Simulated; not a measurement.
# EuSi2Pd2: parallel and opposed starts, part 2 of 2

Aim: find out whether EuSi2Pd2 carries moments, and which collinear order costs least.

Plane-wave spin-polarised DFT; first run at PBEsol with U = 6 eV on Eu f; each input names its own settings.

So far, largest site moment (μB): step 2 (start 1: ferro +) 6.89; step 3 (start 2: antiferro q=(0,0,1/2) +−) 6.89.

In doubt: couplings from runs with rigid moments are approximate, which bears on exchange couplings and what follows from them.

## (4) Run 3 (antiferro q=(0,1/2,0) +−)

Level of this step: PBEsol with U = 6 eV on Eu f; plane-wave spin-polarised DFT, collinear, default PAW files, self-consistent single point.

The density is converged from the given moments; the state reached depends on that start.

The cell is doubled to 10 atoms to hold this order.

This run holds the same structure in another cell (b 5.809 → 11.617 Å, c 11.617 → 5.809 Å).

Contents of input.yaml:

```yaml
crystal:
  lattice:
    - [-2.1183862774, 2.1183862774, 4.9763781009]
    - [4.2367725548, -4.2367725548, 9.9527562018]
    - [2.1183862774, 2.1183862774, -4.9763781009]
  atoms:
    - { symbol: Eu, position: [0.0, 0.0, 0.0], spin: 7.0 }
    - { symbol: Eu, position: [0.0, 0.5, 0.0], spin: -7.0 }
    - { symbol: Si, position: [0.62154716, 0.31077358, 0.0] }
    - { symbol: Si, position: [0.62154716, 0.81077358, 0.0] }
    - { symbol: Si, position: [0.37845284, 0.18922642, 0.0] }
    - { symbol: Si, position: [0.37845284, 0.68922642, 0.0] }
    - { symbol: Pd, position: [0.25, 0.375, 0.5] }
    - { symbol: Pd, position: [0.25, 0.875, 0.5] }
    - { symbol: Pd, position: [0.75, 0.125, 0.5] }
    - { symbol: Pd, position: [0.75, 0.625, 0.5] }
magnetization:
  spin_polarized: true
kpoints:
  mp_grid: { grid: [12, 6, 12] }
hamiltonian:
  xc: pbesol
  hubbard:
    sites: [{ species: Eu, l: f, u_eff: 6.0 }]
    projectors: ortho-atomic
scf:
  occupations: { method: fermi_dirac, width: 0.05 }
  lower_state_search: "off"
checkpoint:
  write: ground.run
  compress: false
  write_wavefunctions: false
  write_every: 100000
```

On the command line:

```bash
> dft run input.yaml --threads 4 --pin off --max-ram 15360MiB --backend cpu --events-out ev --progress --plain --runs-dir out
```

Numbers of over 12 decimals in the logs are rounded to 6 here.

Output:

```text
[...]
Crystal: 10 atoms, lattice volume = 178.654 Å³
Basis set: ecut = 420 eV, 3483 PW (Γ)
Bands: 82, of which v1, the nominal top of the filled ones, is band 61 counted from 1 (60 counted from 0)
Symmetry: 4 space group operations
[...]
k-points: 242 of 864
[...]
Starting moments: Σ|m| = 14 μB on 2 of 10 sites
[...]
Free energy (F): -47449.178490 eV
[...]
Internal energy: -47449.120925 eV  (E = F + TS)
E sigma→0 (E₀):  -47449.149708 eV
Entropy (-TS):   -0.057564 eV (-5.756 meV/atom)
Fermi energy:    14.046655 eV
[...]
Occupation matrices written to <dir>
[key lines of the parts left out:]
SCF converged after 16 iterations
Magnetization: 0.0000 μB (61.0000 up, 61.0000 down)
```

The job ended after 2 min (4 threads of Arm Neoverse V1, shared host; peak memory 4.7 GiB; 8 min of CPU time).

Site moment by atom:

```
atom  site moment (μB)
 Eu1              6.88
 Eu2             -6.88
 Si3              0.00
 Si4              0.00
 Si5              0.00
 Si6              0.00
 Pd7              0.00
 Pd8              0.00
 Pd9              0.00
Pd10              0.00
```

The run ends antiferromagnetic, with moments up to 6.88 μB, 0.309 meV an atom above the first run in free energy.

## (5) Order 4, typed as antiferro q=(1/2,1/2,1/2) +−

A self-consistent run from these starting moments shows which magnetic state they lead to.

The cell is doubled to 10 atoms to hold this order.

This run holds the same structure in another cell (a 5.809 → 11.617 Å, b 11.617 → 9.953 Å, c 5.809 → 4.237 Å, α 137.2 → 90.0°, β 137.2 → 68.6°, γ 62.1 → 31.0°).

input.yaml, the sections that differ from step 4:

```yaml
crystal:
  lattice:
    - [-4.2367725548, 4.2367725548, 9.9527562018]
    - [0.0, 0.0, 9.9527562018]
    - [0.0, 4.2367725548, 0.0]
  atoms:
    - { symbol: Eu, position: [0.0, 0.0, 0.0], spin: 7.0 }
    - { symbol: Eu, position: [0.5, 0.0, 0.0], spin: -7.0 }
    - { symbol: Si, position: [0.0, 0.62154716, 0.0] }
    - { symbol: Si, position: [0.5, 0.62154716, 0.0] }
    - { symbol: Si, position: [0.0, 0.37845284, 0.0] }
    - { symbol: Si, position: [0.5, 0.37845284, 0.0] }
    - { symbol: Pd, position: [0.5, 0.75, 0.5] }
    - { symbol: Pd, position: [0.0, 0.75, 0.5] }
    - { symbol: Pd, position: [0.0, 0.25, 0.5] }
    - { symbol: Pd, position: [0.5, 0.25, 0.5] }
kpoints:
  mp_grid: { grid: [6, 12, 12] }
# magnetization, hamiltonian, scf, checkpoint: as in step 4
```

Output:

```text
[...]
Free energy (F): -47449.190820 eV
[...]
Internal energy: -47449.138871 eV  (E = F + TS)
E sigma→0 (E₀):  -47449.164845 eV
Entropy (-TS):   -0.051949 eV (-5.195 meV/atom)
Fermi energy:    14.047056 eV
[...]
Occupation matrices written to <dir>
[key lines of the parts left out:]
SCF converged after 17 iterations
Magnetization: 0.0000 μB (61.0000 up, 61.0000 down)
```

It took 55 s on 4 threads; peak memory 2.3 GiB; 3.6 min of CPU time.

The run ends antiferromagnetic, with moments up to 6.89 μB, 0.924 meV an atom below the first run in free energy.

## (6) Energies of the orders

Lowest of the starts tried; no proof of the ground state. Ranking, by row:

```
                 typed order        final state  order kept  energy over the lowest (meV an atom)  energy (meV a magnetic atom)  largest moment (μB)  net moment (μB a cell)  atoms
antiferro q=(1/2,1/2,1/2) +-  antiferromagnetic         yes                                     0                             0                6.885                       0     10
    antiferro q=(0,0,1/2) +-  antiferromagnetic         yes                                 0.071                         0.356                6.886                       0     10
                     ferro +      ferromagnetic         yes                                 0.924                         4.619                6.888                   7.205      5
    antiferro q=(0,1/2,0) +-  antiferromagnetic         yes                                 1.233                         6.165                6.876                       0     10
```

## (7) Do the couplings give these energies?

Couplings from a run on the lowest state (rigid moments), for some of the shells:

```
 pair  distance (Å)  mean J (meV)  range within the shell (meV)
Eu–Eu          4.24        -0.162                             0
Eu–Eu          5.81       -0.0575                             0
Eu–Eu          5.99         0.178                             0
Eu–Eu          8.35       -0.0652                             0
Eu–Eu          8.47         0.111                             0
Eu–Eu          9.47       -0.0138                             0
Eu–Eu          9.95       -0.0447                             0
Eu–Eu         10.27       -0.0121                             0
Eu–Eu         11.62        0.0263                             0
```

With E = −Σ J e·e over ordered pairs, summed pair by pair out to 11.89 Å, the orders cost (meV a magnetic atom):

```
                 typed order  self-consistent  from the couplings
antiferro q=(1/2,1/2,1/2) +-              0.0                 0.0
    antiferro q=(0,0,1/2) +-              0.4                 0.2
                     ferro +              4.6                 3.2
    antiferro q=(0,1/2,0) +-              6.2                 2.1
```

## (8) Results

```json
{
 "lowest state found": "antiferromagnetic (typed antiferro q=(1/2,1/2,1/2) +−)",
 "largest site moment in that state": "6.89 μB",
 "net moment a cell in that state": "0 μB",
 "next state": "antiferromagnetic, 0.356 meV a magnetic atom higher"
}
```

Of the runs that finished, the antiferromagnetic state from the start «antiferro q=(1/2,1/2,1/2) +−» lies lowest, with moments up to 6.89 μB, 0.36 meV a magnetic atom below the next, another antiferromagnetic state. The two lowest states lie so close that the mesh, the functional or spin–orbit coupling could swap them. The moments on Eu change by no more than 1 % between the orders, so they keep their size. The couplings rank the orders otherwise than the self-consistent runs; why was not tested. These are free energies at a smearing of 0.05 eV.

**Limits.** Only free energies at a smearing of 0.05 eV are compared; with states at the Fermi level the differences shift at zero width. Only the starts of this study were tried; further patterns, canted and longer-period orders are not in the ranking. The cell is a computed entry of a database, at its computed volume; whether it is the phase that this substance takes at low temperature was not checked, so the results belong to this structure alone. The program's own search for lower states was off in the run that this rests on. The 4f shell is half filled, so it carries no orbital moment to first order.

[Logs and program files are shortened in this print: banners, set-up blocks, solver, clock and traceback lines can be left out without a mark of their own.]

[Logs are printed without paths, hosts, clocks, repeated set-up lines and the standing remarks that a program may print on its own settings, such as how far it seeks lower states.]

[Hosts, paths, dates, database ids (printed as entryN), source tags and the programs' standing remarks are cut or masked in the printed files.]

[Where a cell is said to come from a database of computed structures, the database is the Materials Project.]
